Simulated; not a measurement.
# How many bands does the GW gap of BaZrO3 (Pm-3m) need?

Wanted: a G0W0 gap for BaZrO3 (Pm-3m) that is converged in bands and cutoff, or an estimate of the limit.

Method: G0W0 on PBE, plane waves, PAW.

Report form: the programs' logs are mostly left out.

## (1) The structure

Symmetry: Pm-3m, No. 221, cubic system. The conventional cell has a = 4.191 Å, b = 4.191 Å, c = 4.191 Å, α = 90.00°, β = 90.00°, γ = 90.00°. Nearest to Ba lie 12 O at 2.96 Å. Zr has 6 O at 2.10 Å nearest. O has 2 Zr at 2.10 Å and 4 Ba at 2.96 Å nearest. Farther neighbours and most contacts between anions are not listed.

Structure file:

```cif
data_structure
_symmetry_space_group_name_H-M 'P 1'
_symmetry_Int_Tables_number 1
_cell_length_a 4.1913
_cell_length_b 4.1913
_cell_length_c 4.1913
_cell_angle_alpha 90.000
_cell_angle_beta 90.000
_cell_angle_gamma 90.000
_cell_volume 73.63
loop_
_atom_site_label
_atom_site_type_symbol
_atom_site_fract_x
_atom_site_fract_y
_atom_site_fract_z
_atom_site_occupancy
Ba1 Ba 0.00000 0.00000 0.00000 1
Zr2 Zr 0.50000 0.50000 0.50000 1
O3 O 0.00000 0.50000 0.50000 1
O4 O 0.50000 0.00000 0.50000 1
O5 O 0.50000 0.50000 0.00000 1
```

The cell and positions come from the Crystallography Open Database and are kept as given unless a step says otherwise. Spin-orbit coupling is left out unless a step names it. The default PAW set here is soft_2. Its files were made with PBE.

## (2) 167 empty bands, screening to 100 eV

Now the one-shot GW correction: screening in the RPA, then the self-energy of the levels asked for.

File input.yaml:

```yaml
crystal:
  lattice:
    - [4.19134, 0.0, 0.0]
    - [0.0, 4.19134, 0.0]
    - [0.0, 0.0, 4.19134]
  atoms:
    - { symbol: Ba, position: [0.0, 0.0, 0.0] }
    - { symbol: Zr, position: [0.5, 0.5, 0.5] }
    - { symbol: O, position: [0.0, 0.5, 0.5] }
    - { symbol: O, position: [0.5, 0.0, 0.5] }
    - { symbol: O, position: [0.5, 0.5, 0.0] }
kpoints:
  mp_grid: { grid: [4, 4, 4] }
hamiltonian:
  xc: pbe
scf:
  occupations: { method: fixed }
gw:
  n_empty_bands: 167
  ecut_chi: 100.0
  qp_bands: [v2, c2]
  qp_kpoints: band_edges
  screening: { model: contour_deformation }
```

Run with:

```console
> dft run input.yaml --threads 3 --pin off --max-ram 64512MiB --backend cuda --events-out ev --progress --plain --runs-dir out --devices 1 --max-vram 24GiB  # rebuilt from the run's record
```

Wall time 5.4 s (1 × NVIDIA H100 80GB HBM3 (shared by 3 runs) with 3 threads of AMD EPYC 7R13 (Zen 3), shared host); peak memory 1.2 GiB; 7.2 s of CPU time.

This step gave:

```
bands summed                                 : 187
RPA ε∞ on this mesh (eigenvalues)            : 4.751, 4.751, 4.751
plane waves in the screening matrix          : 171
q-points in the mesh                         : 64
G0W0 gap on the mesh                         : 4.596 eV
k of the valence top                         : -0.5, -0.5, -0.5
k of the conduction bottom                   : 0, 0, 0
starting gap on the mesh                     : 3.234 eV
Z at the valence top                         : 0.7483
Z at the conduction bottom                   : 0.8137
least direct G0W0 gap on the computed points : 4.811 eV
```

The gap on the mesh goes from 3.23 eV to 4.60 eV, a correction of +1.36 eV. Between the two edge states, bare exchange in place of the xc potential would open the gap by 10.68 eV, and correlation takes back 9.32 eV.

## (3) 472 empty bands, screening to 200 eV

Another rung: the empty bands reach about as high as the screening cutoff, so the two stay in balance.

Edit input.yaml of step 2 so:

```diff
@@ -18,4 +18,4 @@
 gw:
-  n_empty_bands: 167
-  ecut_chi: 100.0
+  n_empty_bands: 472
+  ecut_chi: 200.0
   qp_bands: [v2, c2]
```

Run time: 13 s. Hardware: 1 × NVIDIA H100 80GB HBM3 (shared by 3 runs) with 3 threads; peak memory 1.6 GiB.

Numbers from this step:

| Quantity | Value |
| --- | --- |
| bands summed | 492 |
| RPA ε∞ on this mesh (eigenvalues) | 4.734, 4.734, 4.734 |
| plane waves in the screening matrix | 461 |
| q-points in the mesh | 64 |
| G0W0 gap on the mesh | 4.728 eV |
| k of the valence top | -0.5, -0.5, -0.5 |
| k of the conduction bottom | 0, 0, 0 |
| starting gap on the mesh | 3.234 eV |
| Z at the valence top | 0.7417 |
| Z at the conduction bottom | 0.8120 |
| least direct G0W0 gap on the computed points | 4.978 eV |

Against the run with 4×4×4 mesh, 167 empty bands, screening to 100 eV, the gap moves by +0.13 eV.

## (4) Changing the frequency model: 4×4×4 mesh, 472 empty bands, screening to 200 eV, plasmon pole

A plasmon pole stands in for the full frequency dependence of the screening; this run shows what that costs in accuracy.

Edit input.yaml of step 3 so:

```diff
@@ -22,2 +22,2 @@
   qp_kpoints: band_edges
-  screening: { model: contour_deformation }
+  screening: { model: godby_needs }
```

The job ended after 12 s (1 × NVIDIA H100 80GB HBM3 (shared by 3 runs) with 3 threads; peak memory 2.2 GiB; 22 s of CPU time).

This step gave:

```
bands summed                                 : 492
plasmon-pole fit frequency                   : 27.37 eV
RPA ε∞ on this mesh (eigenvalues)            : 4.734, 4.734, 4.734
plane waves in the screening matrix          : 461
G0W0 gap on the mesh                         : 4.652 eV
k of the valence top                         : -0.5, -0.5, -0.5
k of the conduction bottom                   : 0, 0, 0
starting gap on the mesh                     : 3.234 eV
least direct G0W0 gap on the computed points : 4.894 eV
```

Against the run with 4×4×4 mesh, 472 empty bands, screening to 200 eV, the gap moves by −0.08 eV.

## (5) Side by side

Times are wall times on 1 × NVIDIA H100 80GB HBM3 (shared by 3 runs) with 3 threads of AMD EPYC 7R13 (Zen 3), shared host, good to a factor of about two.

```csv
mesh,files,frequency,bands summed,cutoff (eV),start (eV),G0W0 (eV),time,host memory (GiB)
4×4×4,default PAW,contour deformation,187,100,3.234,4.596,5.4 s,1.2
4×4×4,default PAW,contour deformation,492,200,3.234,4.728,13 s,1.6
4×4×4,default PAW,plasmon pole,492,200,3.234,4.652,12 s,2.2
```

The parts of the quasiparticle energy at the two band edges (eV; QP = start + Σx + Σc − Vxc):

```csv
run,edge,start,Σx,Σc,Vxc,Z,QP
187 bands,valence top,9.83,-25.50,4.64,-20.42,0.75,9.40
187 bands,conduction bottom,13.07,-9.56,-4.68,-15.17,0.81,14.00
492 bands,valence top,9.83,-25.50,4.31,-20.42,0.74,9.07
492 bands,conduction bottom,13.07,-9.56,-4.88,-15.17,0.81,13.80
```

## (6) What came out

- 187 bands, 100 eV: 4.596 eV
- 492 bands, 200 eV: 4.728 eV
- estimated limit in bands and cutoff: 4.81 eV
- mesh and start: 4×4×4, PBE

**Reading.** A line in one over the bands through the two rungs gives 4.81 eV, +0.08 eV from the top rung; with two points alone it is an unchecked estimate. The rungs stand 0.21 eV (187 bands) and 0.08 eV (492 bands) from it. From 187 to 492 bands the gap moves by +0.13 eV while the time grows 2.5-fold. Σc changes by −0.33 eV at the valence top and −0.20 eV at the conduction bottom, so the levels themselves move more than the gap between them. The plasmon-pole model gives −0.08 eV against contour deformation, 5 % of the correction. The 4×4×4 mesh is coarse for this cell (its supercell is 17 Å along the shortest edge). The RPA ε∞ on it, from the PBE start, is 4.73; such meshes misread the long-range screening, most where the gap is narrow. This is the ideal cubic cell; many perovskites, halides above all, are cubic only on average, and local tilts or off-centring can widen the gap. The many-body steps are scalar-relativistic: spin-orbit coupling is not in them.

[Paths, hosts, dates, memory and timing lines, banners, echoed tables and standing remarks are left out of the program output.]

[Logs are printed without paths, hosts, clocks, repeated set-up lines and the standing remarks that a program may print on its own settings, such as how far it seeks lower states.]

[Runs of the session that timed out or met a known fault of the program may be left out.]

[Cells called generated may have been cut or substituted from an entry of the Crystallography Open Database or the Materials Project.]

[Hosts, paths, dates, database ids (printed as entryN), source tags and the programs' standing remarks are cut or masked in the printed files.]
